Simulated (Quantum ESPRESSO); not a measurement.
## GdSi2: which magnetic order is lowest

Aim: find out which collinear order of GdSi2 costs least.

Calculated with Quantum ESPRESSO 7.5; PBE; plane waves with SSSP 1.3 efficiency PBE potentials, no spin-orbit coupling.

## (1) The starting structure

It takes space group P6/mmm (No. 191, hexagonal). Conventional cell: a = 4.059 Å, b = 4.059 Å, c = 4.071 Å, α = 90.00°, β = 90.00°, γ = 120.00°. Nearest to Gd lie 12 Si at 3.10 Å. Si has 3 Si at 2.34 Å and 6 Gd at 3.10 Å nearest. Farther neighbours are not listed.

The cell comes from Materials Project 2023-11-01, a database of computed structures, and need not be the stable phase.

## (2) Run 1, typed as ferro +

The signs are those of the starting moments on the seeded atoms, the atoms that are given a moment.

The input, pw.in:

```
&CONTROL
  calculation = 'scf'
  prefix = 'pwscf'
  outdir = './tmp'
  pseudo_dir = './pseudo'
  disk_io = 'nowf'
  tprnfor = .true.
  tstress = .true.
/
&SYSTEM
  ibrav = 0
  nat = 3
  ntyp = 2
  ecutwfc = 50
  ecutrho = 400
  nbnd = 24
  occupations = 'smearing'
  smearing = 'fd'
  degauss = 0.00999582
  nspin = 2
  starting_magnetization(1) = 0.3889
  starting_magnetization(2) = 0
/
&ELECTRONS
  conv_thr = 6d-09
  electron_maxstep = 150
  mixing_beta = 0.3
/
ATOMIC_SPECIES
Gd    157.2500 Gd.paw.z_18.atompaw.wentzcovitch.v1.2.upf
Si     28.0850 Si.pbe-n-rrkjus_psl.1.0.0.UPF
CELL_PARAMETERS angstrom
   4.0593057695    0.0000000000    0.0000000000
  -2.0296528848    3.5154619181    0.0000000000
   0.0000000000    0.0000000000    4.0714962500
ATOMIC_POSITIONS crystal
Gd      0.0000000000    0.0000000000    0.0000000000
Si      0.6666666700    0.3333333300    0.5000000000
Si      0.3333333300    0.6666666700    0.5000000000
K_POINTS automatic
8 8 8 0 0 0
```

On the command line:

```
$ OMP_NUM_THREADS=1 mpirun -n 4 pw.x -nk 4 -in pw.in > pw.out
```

The program printed:

```text
Program PWSCF v.7.5 starts

     file Gd.paw.z_18.atompaw.wentzcovitch.v1.2.upf: wavefunction(s)  6S 0P 5D 0D 4F 0F renormalized
     Message from routine setup:
     using ibrav=0 with symmetry is DISCOURAGED, use correct ibrav instead

     K-points division:     npool     =       4
     Subspace diagonalization in iterative solution of the eigenvalue problem:

     G-vector sticks info
     --------------------
     sticks:   dense  smooth     PW     G-vecs:    dense   smooth      PW
     Sum        1627     817    241                53083    18803    3055

     Using Slab Decomposition

     bravais-lattice index     =            0
     lattice parameter (alat)  =       7.6710  a.u.
     unit-cell volume          =     392.0891 (a.u.)^3
     number of atoms/cell      =            3
     number of atomic types    =            2
     number of electrons       =        26.00
     number of Kohn-Sham states=           24
     kinetic-energy cutoff     =      50.0000  Ry
     charge density cutoff     =     400.0000  Ry
     scf convergence threshold =      6.0E-09
     mixing beta               =       0.3000
     number of iterations used =            8  plain     mixing
     Exchange-correlation= PBE
                           (   1   4   3   4   0   0   0)

     celldm(1)=   7.670976  celldm(2)=   0.000000  celldm(3)=   0.000000
     celldm(4)=   0.000000  celldm(5)=   0.000000  celldm(6)=   0.000000

     crystal axes: (cart. coord. in units of alat)
               a(1) = (   1.000000   0.000000   0.000000 )
               a(2) = (  -0.500000   0.866025   0.000000 )
               a(3) = (   0.000000   0.000000   1.003003 )

     reciprocal axes: (cart. coord. in units 2 pi/alat)
               b(1) = (  1.000000  0.577350 -0.000000 )
               b(2) = (  0.000000  1.154701  0.000000 )
               b(3) = (  0.000000 -0.000000  0.997006 )

     PseudoPot. # 1 for Gd read from file:
     Gd.paw.z_18.atompaw.wentzcovitch.v1.2.upf
     Pseudo is Projector augmented-wave + core cor, Zval = 18.0
     Generated using ATOMPAW code
     Shape of augmentation charge: BESSEL
     Using radial grid of 1110 points,  8 beta functions with:
                l(1) =   0
                l(2) =   0
                l(3) =   1
                l(4) =   1
                l(5) =   2
                l(6) =   2
                l(7) =   3
                l(8) =   3
     Q(r) pseudized with 0 coefficients

     PseudoPot. # 2 for Si read from file:
     Si.pbe-n-rrkjus_psl.1.0.0.UPF
     Pseudo is Ultrasoft + core correction, Zval =  4.0
     Generated using "atomic" code by A. Dal Corso  v.5.1
     Using radial grid of 1141 points,  6 beta functions with:
                l(1) =   0
                l(2) =   0
                l(3) =   1
                l(4) =   1
                l(5) =   2
                l(6) =   2
     Q(r) pseudized with 0 coefficients

     atomic species   valence    mass     pseudopotential
     Gd               18.00   157.25000     Gd( 1.00)
     Si                4.00    28.08500     Si( 1.00)

     Starting magnetic structure
     atomic species   magnetization
     Gd              0.389
     Si              0.000

     24 Sym. Ops., with inversion, found

   Cartesian axes

     site n.     atom                  positions (alat units)
         1        Gd     tau(   1) = (   0.0000000   0.0000000   0.0000000  )
         2        Si     tau(   2) = (   0.5000000   0.2886751   0.5015015  )
         3        Si     tau(   3) = (  -0.0000000   0.5773503   0.5015015  )

     number of k points=    50  Fermi-Dirac smearing, width (Ry)=  0.0100
                       cart. coord. in units 2pi/alat
        k(    1) = (   0.0000000   0.0000000   0.0000000), wk =   0.0019531
        k(    2) = (   0.0000000   0.0000000   0.1246257), wk =   0.0039062
        k(    3) = (   0.0000000   0.0000000   0.2492515), wk =   0.0039062
        k(    4) = (   0.0000000   0.0000000   0.3738772), wk =   0.0039062
        k(    5) = (   0.0000000   0.0000000  -0.4985029), wk =   0.0019531
        [... 45 further k-points ...]

     Dense  grid:    53083 G-vectors     FFT dimensions: (  50,  50,  50)

     Smooth grid:    18803 G-vectors     FFT dimensions: (  36,  36,  36)

     Generating pointlists ...
     new r_m :   0.3155 (alat units)  2.4199 (a.u.) for type    1
     new r_m :   0.2382 (alat units)  1.8269 (a.u.) for type    2

     Initial potential from superposition of free atoms

     starting charge      25.9937, renormalised to      26.0000
     Starting wfcs are   40 randomized atomic wfcs
     Checking if some PAW data can be deallocated...

     Self-consistent Calculation

     iteration #  1     ecut=    50.00 Ry     beta= 0.30
     Davidson diagonalization with overlap
     ethr =  1.00E-02,  avg # of iterations =  5.0

     total energy              =    -706.49045397 Ry
     estimated scf accuracy    <       0.61042498 Ry

     total magnetization       =     6.07 Bohr mag/cell
     absolute magnetization    =     6.22 Bohr mag/cell

     iteration #  2     ecut=    50.00 Ry     beta= 0.30
     Davidson diagonalization with overlap
     ethr =  2.35E-03,  avg # of iterations =  3.5

     total energy              =    -706.21587319 Ry
     estimated scf accuracy    <       6.64785642 Ry

     total magnetization       =     4.77 Bohr mag/cell
     absolute magnetization    =     4.98 Bohr mag/cell

     iteration #  3     ecut=    50.00 Ry     beta= 0.30
     Davidson diagonalization with overlap
     ethr =  2.35E-03,  avg # of iterations =  1.9

     total energy              =    -706.81794670 Ry
     estimated scf accuracy    <       0.18390784 Ry

     total magnetization       =     7.05 Bohr mag/cell
     absolute magnetization    =     7.18 Bohr mag/cell

     [... further iterations left out ...]

     iteration # 12     ecut=    50.00 Ry     beta= 0.30
     Davidson diagonalization with overlap
     ethr =  5.13E-08,  avg # of iterations =  1.9

     total energy              =    -706.96843150 Ry
     estimated scf accuracy    <       0.00000024 Ry

     total magnetization       =     6.74 Bohr mag/cell
     absolute magnetization    =     7.06 Bohr mag/cell

     iteration # 13     ecut=    50.00 Ry     beta= 0.30
     Davidson diagonalization with overlap
     ethr =  9.20E-10,  avg # of iterations =  3.1

     total energy              =    -706.96843155 Ry
     estimated scf accuracy    <       0.00000004 Ry

     total magnetization       =     6.74 Bohr mag/cell
     absolute magnetization    =     7.06 Bohr mag/cell

     iteration # 14     ecut=    50.00 Ry     beta= 0.30
     Davidson diagonalization with overlap
     ethr =  1.44E-10,  avg # of iterations =  3.2

     total energy              =    -706.96843160 Ry
     estimated scf accuracy    <       0.00000004 Ry

     total magnetization       =     6.74 Bohr mag/cell
     absolute magnetization    =     7.06 Bohr mag/cell

     iteration # 15     ecut=    50.00 Ry     beta= 0.30
     Davidson diagonalization with overlap
     ethr =  1.44E-10,  avg # of iterations =  2.0

     Magnetic moment per site  (integrated on atomic sphere of radius R)
     atom   1 (R=0.315)  charge= 15.8219  magn=  6.8559
     atom   2 (R=0.238)  charge=  1.8094  magn= -0.0410
     atom   3 (R=0.238)  charge=  1.8094  magn= -0.0410

     End of self-consistent calculation

     Number of k-points >= 100: set verbosity='high' to print the bands.

     the Fermi energy is    12.3314 ev

!    total energy              =    -706.96843161 Ry
     estimated scf accuracy    <          1.4E-09 Ry
     smearing contrib. (-TS)   =      -0.00941251 Ry
     internal energy E=F+TS    =    -706.95901910 Ry

     The total energy is F=E-TS. E is the sum of the following terms:
     one-electron contribution =    -107.90165937 Ry
     hartree contribution      =      71.13066982 Ry
     xc contribution           =     -36.08101581 Ry
     ewald contribution        =    -168.56199866 Ry
     one-center paw contrib.   =    -465.54501508 Ry

     total magnetization       =     6.74 Bohr mag/cell
     absolute magnetization    =     7.06 Bohr mag/cell

     convergence has been achieved in  15 iterations

     Forces acting on atoms (cartesian axes, Ry/au):

     atom    1 type  1   force =     0.00000000    0.00000000   -0.00000000
     atom    2 type  2   force =    -0.00000000   -0.00000000   -0.00000000
     atom    3 type  2   force =    -0.00000000   -0.00000000    0.00000000

     Total force =     0.000000     Total SCF correction =     0.000000

     Computing stress (Cartesian axis) and pressure

          total   stress  (Ry/bohr**3)                   (kbar)     P=        7.02
   0.00008751   0.00000000   0.00000000           12.87        0.00        0.00
   0.00000000   0.00008751   0.00000000            0.00       12.87        0.00
   0.00000000  -0.00000000  -0.00003179            0.00       -0.00       -4.68

=------------------------------------------------------------------------------=
   JOB DONE.
=------------------------------------------------------------------------------=
```

The job ended after 57 s (4 MPI ranks of Intel Xeon 6975P-C (Granite Rapids), shared host; peak memory 0.9 GiB; 3.8 min of CPU time).

Spin moment in the atom's sphere by atom:

```tsv
atom	spin moment in the atom's sphere (μB)
Gd1	6.86
Si2	-0.04
Si3	-0.04
```

Numbers from this step:

```yaml
smearing_term_ts: 0.1281 eV
pressure: 0.7023 GPa
magnetization: 6.736 μB
absolute_magnetization: 7.058 μB
final_state: ferromagnetic
```

## (3) Run 2 (antiferro q=(0,0,1/2) +−)

The cell is doubled to 6 atoms to hold this order. The wavevector q is in fractions of the reciprocal vectors of the crystal's primitive cell, as the cells of these inputs are built from it; moments change sign between cells as cos(2π q·R).

The input, pw.in:

```
&CONTROL
  calculation = 'scf'
  prefix = 'pwscf'
  outdir = './tmp'
  pseudo_dir = './pseudo'
  disk_io = 'nowf'
  tprnfor = .true.
  tstress = .true.
/
&SYSTEM
  ibrav = 0
  nat = 6
  ntyp = 3
  ecutwfc = 50
  ecutrho = 400
  nbnd = 36
  occupations = 'smearing'
  smearing = 'fd'
  degauss = 0.00999582
  nspin = 2
  starting_magnetization(1) = 0.3889
  starting_magnetization(2) = -0.3889
  starting_magnetization(3) = 0
/
&ELECTRONS
  conv_thr = 1.2d-08
  electron_maxstep = 150
  mixing_beta = 0.3
/
ATOMIC_SPECIES
Gd1   157.2500 Gd.paw.z_18.atompaw.wentzcovitch.v1.2.upf
Gd2   157.2500 Gd.paw.z_18.atompaw.wentzcovitch.v1.2.upf
Si     28.0850 Si.pbe-n-rrkjus_psl.1.0.0.UPF
CELL_PARAMETERS angstrom
   4.0593057695    0.0000000000    0.0000000000
  -2.0296528848    3.5154619181    0.0000000000
   0.0000000000    0.0000000000    8.1429925000
ATOMIC_POSITIONS crystal
Gd1     0.0000000000    0.0000000000    0.0000000000
Gd2     0.0000000000    0.0000000000    0.5000000000
Si      0.6666666700    0.3333333300    0.2500000000
Si      0.6666666700    0.3333333300    0.7500000000
Si      0.3333333300    0.6666666700    0.2500000000
Si      0.3333333300    0.6666666700    0.7500000000
K_POINTS automatic
8 8 4 0 0 0
```

The program printed:

```text
[banner, memory and clock lines left out]
Program PWSCF v.7.5 starts

     file Gd.paw.z_18.atompaw.wentzcovitch.v1.2.upf: wavefunction(s)  6S 0P 5D 0D 4F 0F renormalized
     file Gd.paw.z_18.atompaw.wentzcovitch.v1.2.upf: wavefunction(s)  6S 0P 5D 0D 4F 0F renormalized
     Message from routine setup:
     using ibrav=0 with symmetry is DISCOURAGED, use correct ibrav instead

     bravais-lattice index     =            0
     lattice parameter (alat)  =       7.6710  a.u.
     unit-cell volume          =     784.1783 (a.u.)^3
     number of atoms/cell      =            6
     number of atomic types    =            3
     number of electrons       =        52.00
     number of Kohn-Sham states=           36
     kinetic-energy cutoff     =      50.0000  Ry
     charge density cutoff     =     400.0000  Ry
     scf convergence threshold =      1.2E-08
     mixing beta               =       0.3000
     number of iterations used =            8  plain     mixing
     Exchange-correlation= PBE
                           (   1   4   3   4   0   0   0)

     celldm(1)=   7.670976  celldm(2)=   0.000000  celldm(3)=   0.000000
     celldm(4)=   0.000000  celldm(5)=   0.000000  celldm(6)=   0.000000

     crystal axes: (cart. coord. in units of alat)
               a(1) = (   1.000000   0.000000   0.000000 )
               a(2) = (  -0.500000   0.866025   0.000000 )
               a(3) = (   0.000000   0.000000   2.006006 )

     reciprocal axes: (cart. coord. in units 2 pi/alat)
               b(1) = (  1.000000  0.577350 -0.000000 )
               b(2) = (  0.000000  1.154701  0.000000 )
               b(3) = (  0.000000 -0.000000  0.498503 )

     PseudoPot. # 1 for Gd read from file:
     Gd.paw.z_18.atompaw.wentzcovitch.v1.2.upf
     Pseudo is Projector augmented-wave + core cor, Zval = 18.0

     PseudoPot. # 2 for Gd read from file:
     Gd.paw.z_18.atompaw.wentzcovitch.v1.2.upf
     Pseudo is Projector augmented-wave + core cor, Zval = 18.0

     PseudoPot. # 3 for Si read from file:
     Si.pbe-n-rrkjus_psl.1.0.0.UPF
     Pseudo is Ultrasoft + core correction, Zval =  4.0

     atomic species   valence    mass     pseudopotential
     Gd1              18.00   157.25000     Gd( 1.00)
     Gd2              18.00   157.25000     Gd( 1.00)
     Si                4.00    28.08500     Si( 1.00)

     Starting magnetic structure
     atomic species   magnetization
     Gd1             0.389
     Gd2            -0.389
     Si              0.000

     24 Sym. Ops., with inversion, found

   Cartesian axes

     site n.     atom                  positions (alat units)
         1        Gd1    tau(   1) = (   0.0000000   0.0000000   0.0000000  )
         2        Gd2    tau(   2) = (   0.0000000   0.0000000   1.0030031  )
         3        Si     tau(   3) = (   0.5000000   0.2886751   0.5015015  )
         4        Si     tau(   4) = (   0.5000000   0.2886751   1.5045046  )
         5        Si     tau(   5) = (  -0.0000000   0.5773503   0.5015015  )
         6        Si     tau(   6) = (  -0.0000000   0.5773503   1.5045046  )

     number of k points=    30  Fermi-Dirac smearing, width (Ry)=  0.0100
                       cart. coord. in units 2pi/alat
        k(    1) = (   0.0000000   0.0000000   0.0000000), wk =   0.0039062
        k(    2) = (   0.0000000   0.0000000   0.1246257), wk =   0.0078125
        k(    3) = (   0.0000000   0.0000000  -0.2492515), wk =   0.0039062
        k(    4) = (   0.0000000   0.1443376   0.0000000), wk =   0.0234375
        k(    5) = (   0.0000000   0.1443376   0.1246257), wk =   0.0468750
        [... 25 further k-points ...]

     Dense  grid:   106027 G-vectors     FFT dimensions: (  50,  50, 100)

     Smooth grid:    37509 G-vectors     FFT dimensions: (  36,  36,  72)

     Generating pointlists ...
     new r_m :   0.3155 (alat units)  2.4199 (a.u.) for type    1
     new r_m :   0.3155 (alat units)  2.4199 (a.u.) for type    2
     new r_m :   0.2382 (alat units)  1.8269 (a.u.) for type    3

     Initial potential from superposition of free atoms

     starting charge      51.9874, renormalised to      52.0000
     Starting wfcs are   80 randomized atomic wfcs
     Checking if some PAW data can be deallocated...

     Self-consistent Calculation

     iteration #  1     ecut=    50.00 Ry     beta= 0.30
     Davidson diagonalization with overlap
     ethr =  1.00E-02,  avg # of iterations =  2.6

     total energy              =   -1412.84991483 Ry
     estimated scf accuracy    <       1.47671528 Ry

     total magnetization       =    -1.02 Bohr mag/cell
     absolute magnetization    =    12.81 Bohr mag/cell

     iteration #  2     ecut=    50.00 Ry     beta= 0.30
     Davidson diagonalization with overlap
     ethr =  2.84E-03,  avg # of iterations = 13.6

     total energy              =   -1411.72603604 Ry
     estimated scf accuracy    <      69.74473077 Ry

     total magnetization       =    -2.70 Bohr mag/cell
     absolute magnetization    =     3.69 Bohr mag/cell

     [... further iterations left out ...]

     iteration # 25     ecut=    50.00 Ry     beta= 0.30
     Davidson diagonalization with overlap
     ethr =  8.86E-10,  avg # of iterations =  2.6

     total energy              =   -1413.94243163 Ry
     estimated scf accuracy    <       0.00000010 Ry

     total magnetization       =     0.00 Bohr mag/cell
     absolute magnetization    =    14.42 Bohr mag/cell

     iteration # 26     ecut=    50.00 Ry     beta= 0.30
     Davidson diagonalization with overlap
     ethr =  1.90E-10,  avg # of iterations =  5.0

     Magnetic moment per site  (integrated on atomic sphere of radius R)
     atom   1 (R=0.315)  charge= 15.8259  magn=  6.9436
     atom   2 (R=0.315)  charge= 15.8259  magn= -6.9436
     atom   3 (R=0.238)  charge=  1.8088  magn=  0.0000
     atom   4 (R=0.238)  charge=  1.8088  magn=  0.0000
     atom   5 (R=0.238)  charge=  1.8088  magn=  0.0000
     atom   6 (R=0.238)  charge=  1.8088  magn=  0.0000

     End of self-consistent calculation

     [... lines left out ...]
     the Fermi energy is    12.3358 ev

!    total energy              =   -1413.94243165 Ry
     estimated scf accuracy    <          6.0E-09 Ry
     smearing contrib. (-TS)   =      -0.01593235 Ry
     internal energy E=F+TS    =   -1413.92649930 Ry

     The total energy is F=E-TS. E is the sum of the following terms:
     one-electron contribution =    -215.79905477 Ry
     hartree contribution      =     142.27109249 Ry
     xc contribution           =     -72.17515971 Ry
     ewald contribution        =    -337.12399733 Ry
     one-center paw contrib.   =    -931.09937997 Ry

     total magnetization       =     0.00 Bohr mag/cell
     absolute magnetization    =    14.42 Bohr mag/cell

     convergence has been achieved in  26 iterations

     Forces acting on atoms (cartesian axes, Ry/au):

     atom    1 type  1   force =     0.00000000    0.00000000    0.00000000
     atom    2 type  2   force =     0.00000000    0.00000000    0.00000000
     atom    3 type  3   force =     0.00000000    0.00000000   -0.00000005
     atom    4 type  3   force =     0.00000000    0.00000000    0.00000005
     atom    5 type  3   force =    -0.00000000   -0.00000000   -0.00000005
     atom    6 type  3   force =    -0.00000000   -0.00000000    0.00000005

     Total force =     0.000000     Total SCF correction =     0.000014
     SCF correction compared to forces is large: reduce conv_thr to get better values

     Computing stress (Cartesian axis) and pressure

          total   stress  (Ry/bohr**3)                   (kbar)     P=        5.21
   0.00008050   0.00000000   0.00000000           11.84        0.00        0.00
   0.00000000   0.00008050   0.00000000            0.00       11.84        0.00
   0.00000000   0.00000000  -0.00005474            0.00        0.00       -8.05
```

Elapsed: 4.1 min, on 4 MPI ranks; peak memory 1.6 GiB; 16 min of CPU time.

Spin moment in the atom's sphere by atom:

```tsv
atom	spin moment in the atom's sphere (μB)
Gd1	6.94
Gd2	-6.94
Si3	0.00
Si4	0.00
Si5	0.00
Si6	0.00
```

Read from the output:

| Property | Result |
| --- | --- |
| smearing term TS | 0.2168 eV |
| pressure | 0.521 GPa |
| magnetization | 0 μB |
| absolute magnetization | 14.41 μB |
| final state | antiferromagnetic |

(Part 1 of 3 ends here.)

[Logs and program files are shortened in this print: banners, set-up blocks, solver, clock and traceback lines can be left out without a mark of their own.]

[Logs are printed without paths, hosts, clocks, repeated set-up lines and the standing remarks that a program may print on its own settings, such as how far it seeks lower states.]

[Hosts, paths, dates, database ids (printed as entryN), source tags and the programs' standing remarks are cut or masked in the printed files.]

[Where a cell is said to come from a database of computed structures, the database is the Materials Project.]
